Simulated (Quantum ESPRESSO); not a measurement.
**CrAgS2: which magnetic order is lowest**

Wanted: the moments of CrAgS2 and the energy of each order that was tried.

Method: PBE with U = 3.5 eV on Cr d (ortho-atomic projectors); plane waves with GBRV 1.5 PBE potentials, no spin-orbit coupling, in Quantum ESPRESSO 7.5.

The database entry behind the starting cell differs from later determinations by our own check (c about 0.3 % short), so it need not match the best structure at ambient conditions.

### Step 1. Set-up

Symmetry: R3m, No. 160, trigonal system. Conventional cell: a = 3.497 Å, b = 3.497 Å, c = 20.481 Å, α = 90.00°, β = 90.00°, γ = 120.00°. Nearest to Cr lie 6 S at 2.39 to 2.45 Å. Nearest to Ag lie 4 S at 2.36 to 2.71 Å. Nearest to S lie 1 Ag at 2.36 Å and 3 Cr at 2.39 Å. S has 3 Cr at 2.45 Å and 3 Ag at 2.71 Å nearest. Farther neighbours and most contacts between anions are not listed.

The cell comes from the Crystallography Open Database.

### Step 2. Run 1 (ferro +)

The signs are those of the starting moments on the seeded atoms, the atoms that are given a moment.

Input file pw.in:

```
&CONTROL
  calculation = 'scf'
  prefix = 'pwscf'
  outdir = './tmp'
  pseudo_dir = './pseudo'
  disk_io = 'nowf'
/
&SYSTEM
  ibrav = 0
  celldm(1) = 8
  nat = 4
  ntyp = 3
  ecutwfc = 40
  ecutrho = 280
  nbnd = 33
  occupations = 'smearing'
  smearing = 'fd'
  degauss = 0.00367493
  nspin = 2
  starting_magnetization(1) = 0.2143
  starting_magnetization(2) = 0
  starting_magnetization(3) = 0
/
&ELECTRONS
  conv_thr = 8d-09
  electron_maxstep = 150
  mixing_beta = 0.3
/
ATOMIC_SPECIES
Cr     51.9961 cr_pbe_v1.5.uspp.F.UPF
Ag    107.8682 ag_pbe_v1.4.uspp.F.UPF
S      32.0600 s_pbe_v1.4.uspp.F.UPF
CELL_PARAMETERS alat
   0.4130705092666    0.2384863697119    1.6126450316025
  -0.4130705092666    0.2384863697119    1.6126450316025
   0.0000000000000   -0.4769727394473    1.6126450316025
ATOMIC_POSITIONS crystal
Cr      0.0000000000    0.0000000000    0.0000000000
Ag      0.1560000000    0.1560000000    0.1560000000
S       0.2713000000    0.2713000000    0.2713000000
S       0.7341000000    0.7341000000    0.7341000000
K_POINTS automatic
8 8 8 0 0 0
HUBBARD {ortho-atomic}
U Cr-3d 3.5000
```

Run with:

```console
$ OMP_NUM_THREADS=1 mpirun -n 4 pw.x -nk 4 -in pw.in > pw.out
```

What it wrote:

```text
Program PWSCF v.7.5 starts

     Message from routine setup:
     using ibrav=0 with symmetry is DISCOURAGED, use correct ibrav instead

     K-points division:     npool     =       4
     Subspace diagonalization in iterative solution of the eigenvalue problem:

     G-vector sticks info
     --------------------
     sticks:   dense  smooth     PW     G-vecs:    dense   smooth      PW
     Sum        1917    1101    361                38649    16617    3215

     Using Slab Decomposition

     bravais-lattice index     =            0
     lattice parameter (alat)  =       8.0000  a.u.
     unit-cell volume          =     488.0314 (a.u.)^3
     number of atoms/cell      =            4
     number of atomic types    =            3
     number of electrons       =        45.00
     number of Kohn-Sham states=           33
     kinetic-energy cutoff     =      40.0000  Ry
     charge density cutoff     =     280.0000  Ry
     scf convergence threshold =      8.0E-09
     mixing beta               =       0.3000
     number of iterations used =            8  plain     mixing
     Exchange-correlation=  SLA  PW   PBX  PBC
                           (   1   4   3   4   0   0   0)
     Hubbard projectors: ortho-atomic
     Hubbard parameters of DFT+U (Dudarev formulation) in eV:
     U(Cr-3d) =  3.5000

     Internal variables: lda_plus_u =T, lda_plus_u_kind = 0

     Internal variables: orbital_resolved =F, hub_pot_fix =F, apply_U = F

     celldm(1)=   8.000000  celldm(2)=   0.000000  celldm(3)=   0.000000
     celldm(4)=   0.000000  celldm(5)=   0.000000  celldm(6)=   0.000000

     crystal axes: (cart. coord. in units of alat)
               a(1) = (   0.413071   0.238486   1.612645 )
               a(2) = (  -0.413071   0.238486   1.612645 )
               a(3) = (   0.000000  -0.476973   1.612645 )

     reciprocal axes: (cart. coord. in units 2 pi/alat)
               b(1) = (  1.210447  0.698852  0.206700 )
               b(2) = ( -1.210447  0.698852  0.206700 )
               b(3) = ( -0.000000 -1.397704  0.206700 )

     PseudoPot. # 1 for Cr read from file:
     cr_pbe_v1.5.uspp.F.UPF
     Pseudo is Ultrasoft + core correction, Zval = 14.0
     Generated by new atomic code, or converted to UPF format
     Using radial grid of  857 points,  6 beta functions with:
                l(1) =   0
                l(2) =   0
                l(3) =   1
                l(4) =   1
                l(5) =   2
                l(6) =   2
     Q(r) pseudized with  8 coefficients,  rinner =    0.950   0.950   0.950
                                                       0.950   0.950

     PseudoPot. # 2 for Ag read from file:
     ag_pbe_v1.4.uspp.F.UPF
     Pseudo is Ultrasoft + core correction, Zval = 19.0
     Generated by new atomic code, or converted to UPF format
     Using radial grid of  887 points,  6 beta functions with:
                l(1) =   0
                l(2) =   0
                l(3) =   1
                l(4) =   1
                l(5) =   2
                l(6) =   2
     Q(r) pseudized with  6 coefficients,  rinner =    1.300   1.300   1.300
                                                       1.300   1.300

     PseudoPot. # 3 for S  read from file:
     s_pbe_v1.4.uspp.F.UPF
     Pseudo is Ultrasoft + core correction, Zval =  6.0
     Generated by new atomic code, or converted to UPF format
     Using radial grid of  907 points,  6 beta functions with:
                l(1) =   0
                l(2) =   0
                l(3) =   1
                l(4) =   1
                l(5) =   2
                l(6) =   2
     Q(r) pseudized with  8 coefficients,  rinner =    1.300   1.300   1.300
                                                       1.300   1.300

     atomic species   valence    mass     pseudopotential
     Cr               14.00    51.99610     Cr( 1.00)
     Ag               19.00   107.86820     Ag( 1.00)
     S                 6.00    32.06000     S ( 1.00)

     Starting magnetic structure
     atomic species   magnetization
     Cr              0.214
     Ag              0.000
     S               0.000

      6 Sym. Ops. (no inversion) found

   Cartesian axes

     site n.     atom                  positions (alat units)
         1        Cr     tau(   1) = (   0.0000000   0.0000000   0.0000000  )
         2        Ag     tau(   2) = (   0.0000000  -0.0000000   0.7547179  )
         3        S      tau(   3) = (  -0.0000000  -0.0000000   1.3125318  )
         4        S      tau(   4) = (  -0.0000000  -0.0000000   3.5515282  )

     number of k points=    65  Fermi-Dirac smearing, width (Ry)=  0.0037
                       cart. coord. in units 2pi/alat
        k(    1) = (   0.0000000   0.0000000   0.0000000), wk =   0.0019531
        k(    2) = (  -0.0000000  -0.1747130   0.0258375), wk =   0.0117188
        k(    3) = (  -0.0000000  -0.3494260   0.0516749), wk =   0.0117188
        k(    4) = (  -0.0000000  -0.5241390   0.0775124), wk =   0.0117188
        k(    5) = (   0.0000000   0.6988520  -0.1033499), wk =   0.0058594
        [... 60 further k-points ...]

     Dense  grid:    38649 G-vectors     FFT dimensions: (  72,  72,  72)

     Smooth grid:    16617 G-vectors     FFT dimensions: (  60,  60,  60)

     Check: negative core charge=   -0.000003
     Generating pointlists ...
     new r_m :   0.2325 (alat units)  1.8597 (a.u.) for type    1
     new r_m :   0.2301 (alat units)  1.8408 (a.u.) for type    2
     new r_m :   0.2301 (alat units)  1.8408 (a.u.) for type    3

     Initial potential from superposition of free atoms

     starting charge      43.4999, renormalised to      45.0000

     negative rho (up, down):  8.630E-04 5.541E-04

     STARTING HUBBARD OCCUPATIONS:

     =================== HUBBARD OCCUPATIONS ===================
     ------------------------ ATOM    1 ------------------------
     Tr[ns(  1)] (up, down, total) =   3.40000  0.00000  3.40000
     Atomic magnetic moment for atom   1 =   3.40000
     [... lines left out ...]
     Number of occupied Hubbard levels =    3.4000

     Atomic wfc used for Hubbard projectors are orthogonalized

     Starting wfcs are   31 randomized atomic wfcs +    2 random wfcs

     Self-consistent Calculation

     iteration #  1     ecut=    40.00 Ry     beta= 0.30
     Davidson diagonalization with overlap
     ethr =  1.00E-02,  avg # of iterations =  5.4

     =================== HUBBARD OCCUPATIONS ===================
     ------------------------ ATOM    1 ------------------------
     Tr[ns(  1)] (up, down, total) =   4.83479  3.72908  8.56387
     Atomic magnetic moment for atom   1 =   1.10571
     [... lines left out ...]
     Number of occupied Hubbard levels =    8.5639

     negative rho (up, down):  8.901E-05 1.823E-04

     total energy              =    -496.50953090 Ry
     estimated scf accuracy    <      51.85142596 Ry

     total magnetization       =     0.99 Bohr mag/cell
     absolute magnetization    =     1.67 Bohr mag/cell

     iteration #  2     ecut=    40.00 Ry     beta= 0.30
     Davidson diagonalization with overlap
     ethr =  1.00E-02,  avg # of iterations =  4.1

     negative rho (up, down):  1.417E-04 5.186E-04

     total energy              =    -515.61404270 Ry
     estimated scf accuracy    <      93.50443888 Ry

     total magnetization       =     0.07 Bohr mag/cell
     absolute magnetization    =     0.13 Bohr mag/cell

     iteration #  3     ecut=    40.00 Ry     beta= 0.30
     Davidson diagonalization with overlap
     ethr =  1.00E-02,  avg # of iterations =  4.8

     negative rho (up, down):  3.831E-04 7.811E-04

     total energy              =    -519.04126753 Ry
     estimated scf accuracy    <      17.13268169 Ry

     total magnetization       =     0.16 Bohr mag/cell
     absolute magnetization    =     0.38 Bohr mag/cell

     [... further iterations left out ...]

     iteration # 15     ecut=    40.00 Ry     beta= 0.30
     Davidson diagonalization with overlap
     ethr =  8.19E-09,  avg # of iterations =  2.1

     negative rho (up, down):  0.000E+00 4.318E-03

     total energy              =    -519.31215437 Ry
     estimated scf accuracy    <       0.00000323 Ry

     total magnetization       =     3.00 Bohr mag/cell
     absolute magnetization    =     3.70 Bohr mag/cell

     iteration # 16     ecut=    40.00 Ry     beta= 0.30
     Davidson diagonalization with overlap
     ethr =  7.19E-09,  avg # of iterations =  2.0

     negative rho (up, down):  0.000E+00 4.319E-03

     total energy              =    -519.31215628 Ry
     estimated scf accuracy    <       0.00000010 Ry

     total magnetization       =     3.00 Bohr mag/cell
     absolute magnetization    =     3.71 Bohr mag/cell

     iteration # 17     ecut=    40.00 Ry     beta= 0.30
     Davidson diagonalization with overlap
     ethr =  2.14E-10,  avg # of iterations =  2.6

     negative rho (up, down):  0.000E+00 4.320E-03

     total energy              =    -519.31215635 Ry
     estimated scf accuracy    <       0.00000004 Ry

     total magnetization       =     3.00 Bohr mag/cell
     absolute magnetization    =     3.71 Bohr mag/cell

     iteration # 18     ecut=    40.00 Ry     beta= 0.30
     Davidson diagonalization with overlap
     ethr =  7.83E-11,  avg # of iterations =  2.0

     negative rho (up, down):  0.000E+00 4.320E-03

     Magnetic moment per site  (integrated on atomic sphere of radius R)
     atom   1 (R=0.232)  charge= 11.8334  magn=  2.9384
     atom   2 (R=0.230)  charge= 16.4194  magn= -0.0190
     atom   3 (R=0.230)  charge=  4.0459  magn= -0.1423
     atom   4 (R=0.230)  charge=  4.0161  magn= -0.1032

     End of self-consistent calculation

     =================== HUBBARD OCCUPATIONS ===================
     ------------------------ ATOM    1 ------------------------
     Tr[ns(  1)] (up, down, total) =   3.85916  0.52889  4.38805
     Atomic magnetic moment for atom   1 =   3.33027
     [... lines left out ...]
     Number of occupied Hubbard levels =    4.3881

     Number of k-points >= 100: set verbosity='high' to print the bands.

     the Fermi energy is    10.5417 ev

!    total energy              =    -519.31215639 Ry
     estimated scf accuracy    <          7.1E-09 Ry
     smearing contrib. (-TS)   =      -0.00000104 Ry
     internal energy E=F+TS    =    -519.31215535 Ry

     The total energy is F=E-TS. E is the sum of the following terms:
     one-electron contribution =    -283.76962265 Ry
     hartree contribution      =     158.61457691 Ry
     xc contribution           =     -68.56721560 Ry
     ewald contribution        =    -325.71938966 Ry
     Hubbard energy            =       0.12949564 Ry

     total magnetization       =     3.00 Bohr mag/cell
     absolute magnetization    =     3.71 Bohr mag/cell

     convergence has been achieved in  18 iterations

=------------------------------------------------------------------------------=
   JOB DONE.
=------------------------------------------------------------------------------=
```

The job ended after 2.6 min (4 MPI ranks of Intel Xeon Platinum 8488C (Sapphire Rapids), shared host; peak memory 0.9 GiB).

Spin moment in the atom's sphere by atom:

| atom | spin moment in the atom's sphere (μB) |
| --- | --- |
| Cr1 | 2.94 |
| Ag2 | -0.02 |
| S3 | -0.14 |
| S4 | -0.10 |

This step gave:

| Item | Value |
| --- | --- |
| smearing term TS | 1.42e-5 eV |
| magnetization | 3 μB |
| absolute magnetization | 3.708 μB |
| final state | ferromagnetic |

(Part 1 of 2 ends here.)

[Logs and program files are shortened in this print: banners, set-up blocks, solver, clock and traceback lines can be left out without a mark of their own.]

[Logs are printed without paths, hosts, clocks, repeated set-up lines and the standing remarks that a program may print on its own settings, such as how far it seeks lower states.]

[Hosts, paths, dates, database ids (printed as entryN), source tags and the programs' standing remarks are cut or masked in the printed files.]

[Where a cell is said to come from a database of computed structures, the database is the Materials Project.]
